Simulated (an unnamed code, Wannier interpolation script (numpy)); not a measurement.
# Strain and the Hall conductivities of LiPt

Aim: follow the Hall conductivities of LiPt as the cell is strained.

Calculated with the unnamed code; LDA, plane waves, spinors with spin–orbit coupling; Wannier interpolation.

### 1. Set-up

The structure is hexagonal, space group P-6m2 (No. 187). The conventional cell has a = 2.728 Å, b = 2.728 Å, c = 4.226 Å, α = 90.00°, β = 90.00°, γ = 120.00°. Nearest to Li lie 6 Pt at 2.64 Å and 6 Li at 2.73 Å. Nearest to Pt lie 6 Li at 2.64 Å and 6 Pt at 2.73 Å. Farther neighbours are not listed.

The cell is taken from the Crystallography Open Database. 

### 2. SCF on spinors, the unnamed code

Without spin–orbit coupling the spin Hall conductivity of a non-magnetic crystal vanishes, so the run uses two-component states. It also sets the energy scale for the windows of the Wannier step. A path through the zone is solved too, as a test for the model.

The input, input.yaml:

```yaml
crystal:
  lattice:
    - [2.728, 0.0, 0.0]
    - [-1.364, 2.3625173015, 0.0]
    - [0.0, 0.0, 4.226]
  atoms:
    - { symbol: Li, position: [0.0, 0.0, 0.5] }
    - { symbol: Pt, position: [0.6666666667, 0.3333333333, 0.0] }
kpoints:
  mp_grid: { grid: [9, 9, 5] }
  band_path:
    path:
      - [0.0, 0.0, 0.0]
      - [0.5, 0.0, 0.0]
      - [0.3333333333, 0.3333333333, 0.0]
      - [0.0, 0.0, 0.0]
      - [0.0, 0.0, 0.5]
      - [0.5, 0.0, 0.5]
    npoints: 15
scf:
  occupations: { method: fermi_dirac, width: 0.05 }
  n_extra_bands: 17
  max_iter: 120
hamiltonian:
  xc: lda
magnetization:
  noncollinear: true
  spin_orbit: true
output:
  write_bands: true
  eigenvalues: true
checkpoint:
  write: ck
```

Started as:

```console
$ dft run input.yaml --threads 2 --pin off --max-ram 5120MiB --backend cpu --events-out ev --progress --plain --runs-dir out
```

Numbers of over 12 decimals in the logs are rounded to 6 here.

Log:

```text
scf.n_extra_bands = 17 over 21 filled bands (N_el = 21.0): the run solves 38 bands
Engine: dft, aarch64-unknown-linux-gnu
Pseudopotentials: kind: paw_fr
Pseudopotential: Li, paw_fr, valence charge 3, recommended cutoff 420 eV (normal), Li.paw#standard-fr
Pseudopotential: Pt, paw_fr, valence charge 18, recommended cutoff 420 eV (normal), Pt.paw#standard-fr
Functional definition: SPW92
[...]
k-point 0: bands = [... 17 lower, 10.9860, 12.6238, 12.6238, 13.3018, 13.3018, 13.9632, 13.9632, 21.0600, ... 13 higher]
  k-point 1: bands = [... 17 lower, 10.9911, 12.5417, 12.5417, 13.1634, 13.1634, 13.2795, 13.2827, 22.3324, ... 13 higher]
  k-point 2: bands = [... 17 lower, 10.9995, 11.5369, 11.5369, 12.6728, 12.6728, 13.2470, 13.2489, 24.8908, ... 13 higher]
  k-point 35: bands = [... 17 lower, 10.6590, 11.8552, 11.8953, 16.5516, 16.5516, 18.9461, 19.1684, 19.2058, ... 13 higher]
[key lines of the parts left out:]
SCF converged after 9 iterations
Magnetization: |M| = 0.0000 μB,  M = (+0.0000, +0.0000, +0.0000) μB
Free energy (F): -12481.109776 eV
Fermi energy:    13.891351 eV
```

It took 15 s on 2 threads of Arm Neoverse N1, shared host; peak memory 0.41 GiB; 29 s of CPU time.

Read from the output:

```yaml
fermi_energy: 13.89 eV
```

The run, held to time reversal, converged; its Fermi energy lies at 13.89 eV on this program's zero.

### 3. Wannier functions

The dense sums are done on a tight-binding model made from this coarse mesh. The frozen window covers the Fermi energy, where the model has to be best; the outer window reaches high to give the trial orbitals states to project on.

Trial orbitals: Li 2s, Li 2p, Pt 6s, Pt 6p and Pt 5d (26 spinor functions). The windows are counted from the Fermi energy of the run before: outer to 43.6 eV above it, frozen to 3.0 eV.

input.yaml, the sections that differ from step 2:

```yaml
kpoints:
  mp_grid: { grid: [9, 9, 5] }
checkpoint:
  read: ck
output:
  wannier:
    kmesh: [6, 6, 3]
    projections:
      - { species: Li, l: s, shell: 2 }
      - { species: Li, l: p, shell: 2 }
      - { species: Pt, l: s, shell: 6 }
      - { species: Pt, l: p, shell: 6 }
      - { species: Pt, l: d, shell: 5 }
    seedname: w
    disentanglement:
      window: [5.32, 57.52]
      frozen_window: [5.32, 16.89]
      conv_tol: 1.0e-07
      mix: 1.0
    minimise: true
    conv_tol: 1.0e-05
    max_iter: 1500
    write_tb: true
# crystal, scf, hamiltonian, magnetization: as in step 2
```

Log:

```text
Li: the file doesn't list 2p, so it is added from the neutral free atom; the dataset's partial waves leave at most 2.1e-5 of an orbital's norm unspanned inside its sphere
Pt: the file doesn't list 6p, so it is added from the neutral free atom; the dataset's partial waves leave at most 1.5e-2 of an orbital's norm unspanned inside its sphere
[...]
Crystal: 2 atoms, lattice volume = 27.236 Å³
[...]
WARN: <dir> 692 periodic images of 692 elements of H(R) lie 4.88e-4 to 1.95e-3 Å beyond their element's nearest image, near the 9.77e-4 Å window within which an element is shared among its images; whether they share it moves the interpolated H(k) by 1.5e-2 eV (Frobenius norm, root mean square over the Brillouin zone); at the model's own mesh points H(k) does not change
[key lines of the parts left out:]
SCF converged after 2 iterations
Magnetization: |M| = 0.0000 μB,  M = (+0.0000, +0.0000, +0.0000) μB
Free energy (F): -12481.109776 eV
Fermi energy:    13.891344 eV
```

Wall time 56 s (2 threads); peak memory 0.63 GiB; 1.8 min of CPU time.

Numbers from this step:

| Quantity | Value |
| --- | --- |
| gauge-invariant spread | 19.25 Å² |
| total spread | 24.25 Å² |
| line searches of the spread | 69 |
| subspace iterations | 73 |
| mean miss of frozen states between mesh points | 0.01194 eV |

### 4. Berry-phase sums

Now the model is summed over the zone. Several meshes show the convergence; the finer ones use the symmetry of the state to skip equivalent points.

A script picks the subspace from the projections, lowers the spread by a short descent, and takes spin and orbital operators from the orthonormalised projections. Pairs of states closer than 0.02 eV are damped in the spin and orbital sums (the key broadening serves the optics alone). Meshes are rounded to multiples of the Wannier mesh, and the results are averaged over the point group, which imposes its zeros and equalities. The tops of the windows are set anew from the energies on the Wannier mesh. The key l_leaves_out drops the listed p shells from the orbital operator. 

The input, berry.in:

```
seed = w
model = projections
fermi_energy = 13.89135
temperature = 300
threads = 2
electrons = 11
meshes = 30 30 15  60 60 30  90 90 45
reduce_mesh = true
outer_window = 5.32 55.28
frozen_window = 5.32 16.89
subspace_iterations = 15
spread_steps = 150
start = atomic
l_leaves_out = 2 4  # p shells of the metals
broadening = 0.2
plane = -0.5 -0.0 -0.5  1 0 0  0 0 1
plane_points = 61
node_window = 0.2
node_mesh = 14
bands_file = bands.tsv
path = 0 0 0  0.5 -0 0  0.33333333 0.33333333 0  0 0 0  0 0 0.5  0.5 -0 0.5
check_window = 1.5
```

Started as:

```console
$ python berry.py berry.in
```

Log:

```text
Wannier interpolation of Berry-phase quantities

 bands 70, functions 26, k-points 108 (6 6 3), neighbours 8
 states in the outer window: 52 to 58; frozen: 10 to 14
 subspace: Omega_I = 19.6894 A^2 after 15 iterations; least singular value of the projections 6.20e-02; spread descent 150 steps; share on the trial orbitals 0.9837
 total spread 25.4977 A^2
   n      centre (A)                     spread (A^2)
   1   -0.4279   -0.4001    2.1117     0.9120
   2    0.3684   -0.4407    2.1114     0.9214
   3    0.0000    0.0001    2.1172     1.0820
   4    0.0000    0.0001    2.1174     1.0818
   5    0.5608   -0.1668    2.1118     0.9122
   6   -0.5761   -0.0976    2.1122     0.9152
[...]
sums are averaged over 24 operations of the point group (12 with time reversal)
 Fermi level of the model for 11 electrons at 300 K: 13.8659 eV (-25 meV from the typed one)

 bands on the path within 1.5 eV of the Fermi level: miss against the run's own, r.m.s. 17.7 meV, largest 65 meV (488 levels)
 model ready after 31 s

 anomalous Hall conductivity at the Fermi level (S/cm)
   mesh            T = 0: yz          zx          xy    |  T: yz          zx          xy       seconds   points summed
   30   30   15          0.0         0.0         0.0  |         0.0         0.0         0.0      16.8     13500
   60   60   30          0.0         0.0         0.0  |         0.0         0.0         0.0      11.3      9072
   90   90   45          0.0         0.0         0.0  |         0.0         0.0         0.0      28.7     23328
 mesh 30 30 15: spin Hall z:xy x:yz y:zx     597.9    1200.0     -21.8; orbital    2762.0     -57.2    1058.1; Nernst   0.000   0.000   0.000
 mesh 60 60 30: spin Hall z:xy x:yz y:zx     475.8    1095.8     -28.9; orbital    2751.5     -64.8    1059.6; Nernst   0.000   0.000   0.000
 mesh 90 90 45: spin Hall z:xy x:yz y:zx     292.8     820.9     -21.2; orbital    2719.0     -66.6    1057.5; Nernst   0.000   0.000   0.000
 largest part removed by the averaging on the shifted mesh 30 30 15 (noise of model and mesh): ahc 3, shc 267, ohc 68

 at the Fermi level, T = 300 K: states below 10.998, density of states 0.600 /eV a cell
[...]
plasma energies xx yy zz (eV):    6.966    6.966    2.925
[...]
spin Hall conductivity ((hbar/e) S/cm); rows current, columns field
   x         0.0        0.0        0.0
             0.0        0.0      820.9
             0.0       21.2        0.0
   y         0.0        0.0     -820.9
             0.0        0.0        0.0
           -21.2        0.0        0.0
   z         0.0      292.8        0.0
          -292.8        0.0        0.0
             0.0        0.0        0.0
 orbital (atom-centred) Hall conductivity ((hbar/e) S/cm); rows current, columns field
   x         0.0        0.0        0.0
             0.0        0.0      -66.6
             0.0    -1057.5        0.0
   y         0.0        0.0       66.6
             0.0        0.0        0.0
          1057.5        0.0        0.0
   z         0.0     2719.0        0.0
         -2719.0        0.0        0.0
             0.0        0.0        0.0
[...]
curvature map on 61 x 61 points: largest |Omega| x y z (A^2)      170.9       99.0      138.9

 touching points of neighbouring bands within 0.2 eV: 2 found (1 s; the search isn't exhaustive)
    k (fractional)              lower band  E-EF (eV)  Chern number
  -0.0271   0.0254   0.0412       13       0.200 line or unresolved
   0.2474  -0.2416   0.4991       13       0.090 line or unresolved

 done after 94 s
```

Wall time 95 s (2 threads); peak memory 0.37 GiB; 2.6 min of CPU time.

Counting electrons on the dense mesh moves the Fermi energy by -25 meV from the typed one; the mesh and smearing of the self-consistent run and the miss of the model all enter. All sums of the script use the moved value.

The model follows the run's bands within 1.5 eV of the Fermi energy to 18 meV r.m.s. and 65 meV at worst, inside the 50 and 400 meV that were set as limits.

On the meshes from coarse to fine the spin Hall component z:xy at 300 K reads 598, 476 and 293 (hbar/e) S/cm. The last step changes it by about 62 %, so the sum is not converged.

T = 300 K, mesh [90, 90, 45]. Spin Hall conductivity against shift of the Fermi energy, zero at the neutral filling; values in (hbar/e) S/cm:

| shift of the Fermi energy (eV) | z:xy | x:yz | y:zx |
| --- | --- | --- | --- |
| -1.50 | 262 | 141 | 274 |
| -1.40 | 252 | 167 | 241 |
| -1.30 | 502 | 708 | 237 |
| -1.20 | 340 | 1367 | 224 |
| -1.10 | 662 | 1059 | 134 |
| -1.00 | 927 | 923 | 70.7 |
| -0.90 | 1080 | 1027 | 58.1 |
| -0.80 | 1021 | 1000 | 56 |
| -0.65 | 946 | 985 | 50.6 |
| -0.55 | 764 | 835 | 58.2 |
| -0.45 | 775 | 1138 | 51.8 |
| -0.35 | 554 | 917 | 44 |
| -0.25 | 570 | 946 | 29.8 |
| -0.15 | 454 | 937 | 12.6 |
| -0.05 | 387 | 918 | -11.3 |
| 0.00 | 293 | 821 | -21.2 |
| 0.05 | 295 | 983 | -34.2 |
| 0.15 | 164 | 853 | -32.4 |
| 0.25 | 124 | 1005 | -30.9 |
| 0.35 | -130 | 902 | -35.4 |
| 0.45 | -64.6 | 1118 | -63.8 |
| 0.55 | 390 | 1080 | -78.3 |
| 0.65 | 512 | 1105 | -68.9 |
| 0.80 | 424 | 965 | -65.4 |
| 0.90 | 355 | 806 | -55.7 |
| 1.00 | 424 | 834 | -48.6 |
| 1.10 | 348 | 774 | -29.4 |
| 1.20 | 425 | 889 | -16.1 |
| 1.30 | 368 | 918 | 14.6 |
| 1.40 | 388 | 959 | 22.8 |
| 1.50 | 394 | 964 | 14.6 |

### 5. The state with spin–orbit coupling, the unnamed code

The cell is changed (volume strain -0.060, counted from the unstrained cell), and the chain is run anew.

The cell differs from the one that the last finished run ended in (a 2.728 → 2.672 Å, b 2.728 → 2.672 Å, c 4.226 → 4.140 Å).

input.yaml, the sections that differ from step 3:

```yaml
crystal:
  lattice:
    - [2.6723109, 0.0, 0.0]
    - [-1.33615545, 2.31428913, 0.0]
    - [0.0, 0.0, 4.1397309]
  atoms:
    - { symbol: Li, position: [0.0, 0.0, 0.5] }
    - { symbol: Pt, position: [0.6666666667, 0.3333333333, 0.0] }
kpoints:
  mp_grid: { grid: [9, 9, 5] }
  band_path:
    path:
      - [0.0, 0.0, 0.0]
      - [0.4999999997, 4.0e-10, 0.0]
      - [0.3333333331, 0.3333333339, 0.0]
      - [0.0, 0.0, 0.0]
      - [0.0, 0.0, 0.5]
      - [0.4999999997, 4.0e-10, 0.5]
    npoints: 15
output:
  write_bands: true
  eigenvalues: true
checkpoint:
  write: ck
# scf, hamiltonian, magnetization: as in step 3
```

Started as:

```console
$ dft run input.yaml --threads 2 --pin off --max-ram 5120MiB --backend cpu --events-out ev --progress --plain --runs-dir out
```

Log:

```text
[...]
Crystal: 2 atoms, lattice volume = 25.602 Å³
Basis set: ecut = 420 eV, 523 PW (Γ)
Bands: 38, of which v1, the nominal top of the filled ones, is band 21 counted from 1 (20 counted from 0)
Symmetry: 12 space group operations + 12 with time reversal
[...]
k-points: 36 of 405 (time reversal used)
Projection manifold: j_resolved (fully-relativistic pseudo-atomic orbitals)
[...]
k-point 0: bands = [... 17 lower, 11.9280, 13.8080, 13.8080, 14.4963, 14.4963, 15.0296, 15.0296, 22.7082, ... 13 higher]
  k-point 1: bands = [... 17 lower, 11.9337, 13.7098, 13.7098, 14.2506, 14.2506, 14.4712, 14.4745, 23.9487, ... 13 higher]
  k-point 2: bands = [... 17 lower, 11.9430, 12.5975, 12.5975, 13.8408, 13.8408, 14.4342, 14.4363, 26.4168, ... 13 higher]
  k-point 35: bands = [... 17 lower, 11.5788, 12.9236, 12.9644, 17.7590, 17.7593, 20.3497, 20.5566, 20.7497, ... 13 higher]
[key lines of the parts left out:]
SCF converged after 9 iterations
Magnetization: |M| = 0.0000 μB,  M = (+0.0000, +0.0000, +0.0000) μB
Free energy (F): -12481.130903 eV
Fermi energy:    15.069059 eV
```

Run time: 14 s. Hardware: 2 threads; peak memory 0.4 GiB.

Numbers from this step:

| Quantity | Value |
| --- | --- |
| Fermi energy | 15.07 eV |

The run, held to time reversal, converged; its Fermi energy lies at 15.07 eV on this program's zero.

### 6. Wannier functions

The Wannier step is made anew for this run.

Trial orbitals: Li 2s, Li 2p, Pt 6s, Pt 6p and Pt 5d (26 spinor functions). The windows are counted from the Fermi energy of the run before: outer to 45.5 eV above it, frozen to 3.0 eV.

input.yaml, the sections that differ from step 5:

```yaml
kpoints:
  mp_grid: { grid: [9, 9, 5] }
checkpoint:
  read: ck
output:
  wannier:
    kmesh: [6, 6, 4]
    projections:
      - { species: Li, l: s, shell: 2 }
      - { species: Li, l: p, shell: 2 }
      - { species: Pt, l: s, shell: 6 }
      - { species: Pt, l: p, shell: 6 }
      - { species: Pt, l: d, shell: 5 }
    seedname: w
    disentanglement: { window: [6.06, 60.53], frozen_window: [6.06, 18.07] }
# crystal, scf, hamiltonian, magnetization: as in step 5
```

Log:

```text
[...]
Crystal: 2 atoms, lattice volume = 25.602 Å³
Basis set: ecut = 420 eV, 523 PW (Γ)
Bands: 38, of which v1, the nominal top of the filled ones, is band 21 counted from 1 (20 counted from 0)
Symmetry: 12 space group operations + 12 with time reversal
[...]
k-points: 36 of 405 (time reversal used)
Projection manifold: j_resolved (fully-relativistic pseudo-atomic orbitals)
[...]
k-point 0: bands = [... 17 lower, 11.9280, 13.8079, 13.8079, 14.4963, 14.4963, 15.0296, 15.0296, 22.7082, ... 13 higher]
  k-point 1: bands = [... 17 lower, 11.9337, 13.7098, 13.7098, 14.2506, 14.2506, 14.4712, 14.4745, 23.9487, ... 13 higher]
  k-point 2: bands = [... 17 lower, 11.9430, 12.5975, 12.5975, 13.8408, 13.8408, 14.4342, 14.4363, 26.4168, ... 13 higher]
  k-point 35: bands = [... 17 lower, 11.5788, 12.9235, 12.9644, 17.7590, 17.7593, 20.3497, 20.5566, 20.7497, ... 13 higher]
[key lines of the parts left out:]
SCF converged after 2 iterations
Magnetization: |M| = 0.0000 μB,  M = (+0.0000, +0.0000, +0.0000) μB
Free energy (F): -12481.130903 eV
Fermi energy:    15.069056 eV
```

Elapsed: 43 s, on 2 threads; peak memory 0.73 GiB.

The run warns that some states missed the solver's threshold; the test on the path below shows whether that reached the model.

The run wrote the overlaps, projections and energies for the next step.

### 7. Berry-phase sums

The script again builds its own model from the overlaps and sums it.

The input, berry.in:

```
seed = w
model = projections
fermi_energy = 15.06906
temperature = 300
threads = 2
electrons = 11
meshes = 24 24 16  54 54 36  84 84 56
reduce_mesh = true
outer_window = 6.06 58.65
frozen_window = 6.06 18.07
subspace_iterations = 15
spread_steps = 150
start = atomic
broadening = 0.2
plane = -0.0 -0.5 -0.5  0 1 0  0 0 1
plane_points = 61
node_window = 0.2
node_mesh = 14
bands_file = bands.tsv
path = 0 0 0  0.5 4e-10 0  0.33333333 0.33333333 0  0 0 0  0 0 0.5  0.5 4e-10 0.5
check_window = 1.5
```

Started as:

```console
$ python berry.py berry.in
```

Log:

```text
Wannier interpolation of Berry-phase quantities

 bands 70, functions 26, k-points 144 (6 6 4), neighbours 8
 states in the outer window: 53 to 58; frozen: 10 to 14
 subspace: Omega_I = 19.4554 A^2 after 15 iterations; least singular value of the projections 5.73e-02; spread descent 150 steps; share on the trial orbitals 0.9850
 total spread 25.6707 A^2
   n      centre (A)                     spread (A^2)
   1   -0.0591   -0.5748    2.0712     0.9271
   2   -0.0953   -0.5710    2.0711     0.9251
   3    0.0000   -0.0001    2.0671     1.0773
   4    0.0000   -0.0001    2.0672     1.0771
   5    0.0951   -0.0329    2.0699     1.1157
   6    0.1526   -0.0348    2.0699     1.1050
[...]
sums are averaged over 24 operations of the point group (12 with time reversal)
 Fermi level of the model for 11 electrons at 300 K: 15.1011 eV (+32 meV from the typed one)

 bands on the path within 1.5 eV of the Fermi level: miss against the run's own, r.m.s. 8.3 meV, largest 36 meV (486 levels)
 model ready after 39 s

 anomalous Hall conductivity at the Fermi level (S/cm)
   mesh            T = 0: yz          zx          xy    |  T: yz          zx          xy       seconds   points summed
   24   24   16          0.0         0.0         0.0  |         0.0         0.0         0.0      10.7      9216
   54   54   36          0.0         0.0         0.0  |         0.0         0.0         0.0      10.1      8640
   84   84   56          0.0         0.0         0.0  |         0.0         0.0         0.0      31.9     27648
 mesh 24 24 16: spin Hall z:xy x:yz y:zx      82.2     802.6       0.2; orbital    5076.6    -320.6     273.5; Nernst   0.000   0.000   0.000
 mesh 54 54 36: spin Hall z:xy x:yz y:zx     290.4     867.4     -16.5; orbital    5224.4    -354.8     324.4; Nernst   0.000   0.000   0.000
 mesh 84 84 56: spin Hall z:xy x:yz y:zx     373.5     914.6     -15.3; orbital    5181.9    -357.2     308.1; Nernst   0.000   0.000   0.000
 largest part removed by the averaging on the shifted mesh 24 24 16 (noise of model and mesh): ahc 13, shc 114, ohc 173

 at the Fermi level, T = 300 K: states below 11.004, density of states 0.608 /eV a cell
[...]
plasma energies xx yy zz (eV):    7.772    7.772    3.184
[...]
spin Hall conductivity ((hbar/e) S/cm); rows current, columns field
   x         0.0        0.0        0.0
             0.0        0.0      914.6
             0.0       15.3        0.0
   y         0.0        0.0     -914.6
             0.0        0.0        0.0
           -15.3        0.0        0.0
   z         0.0      373.5        0.0
          -373.5        0.0        0.0
             0.0        0.0        0.0
 orbital (atom-centred) Hall conductivity ((hbar/e) S/cm); rows current, columns field
   x         0.0        0.0        0.0
             0.0        0.0     -357.2
             0.0     -308.1        0.0
   y         0.0        0.0      357.2
             0.0        0.0        0.0
           308.1        0.0        0.0
   z         0.0     5181.9        0.0
         -5181.9        0.0        0.0
             0.0        0.0        0.0
[...]
curvature map on 61 x 61 points: largest |Omega| x y z (A^2)        5.9        1.5       13.5

 touching points of neighbouring bands within 0.2 eV: 4 found (2 s; the search isn't exhaustive)
    k (fractional)              lower band  E-EF (eV)  Chern number
   0.0005   0.0029   0.0007       13      -0.068 line or unresolved
  -0.2526   0.0065   0.4964       13       0.066 line or unresolved
  -0.0013  -0.2449   0.4962       13       0.044 line or unresolved
   0.5000  -0.5000   0.0000        9      -0.028 line or unresolved

 done after 99 s
```

Run time: 99 s. Hardware: 2 threads; peak memory 0.47 GiB.

Counting electrons on the dense mesh moves the Fermi energy by +32 meV from the typed one; the mesh and smearing of the self-consistent run and the miss of the model all enter. All sums of the script use the moved value.

The model follows the run's bands within 1.5 eV of the Fermi energy to 8.3 meV r.m.s. and 36 meV at worst, inside the 50 and 400 meV that were set as limits.

On the meshes from coarse to fine the spin Hall component z:xy at 300 K reads 82, 290 and 374 (hbar/e) S/cm. The last step changes it by about 22 %, so the sum is not converged.

[end of part 1 of 2]

[Logs and program files are shortened in this print: banners, set-up blocks, solver, clock and traceback lines can be left out without a mark of their own.]

[Logs are printed without paths, hosts, clocks, repeated set-up lines and the standing remarks that a program may print on its own settings, such as how far it seeks lower states.]

[Hosts, paths, dates, database ids (printed as entryN), source tags and the programs' standing remarks are cut or masked in the printed files.]

[Where a cell is said to come from a database of computed structures, the database is the Materials Project.]

[Lattice constants of own cells that a recipe calls measured were typed without a cited source.]
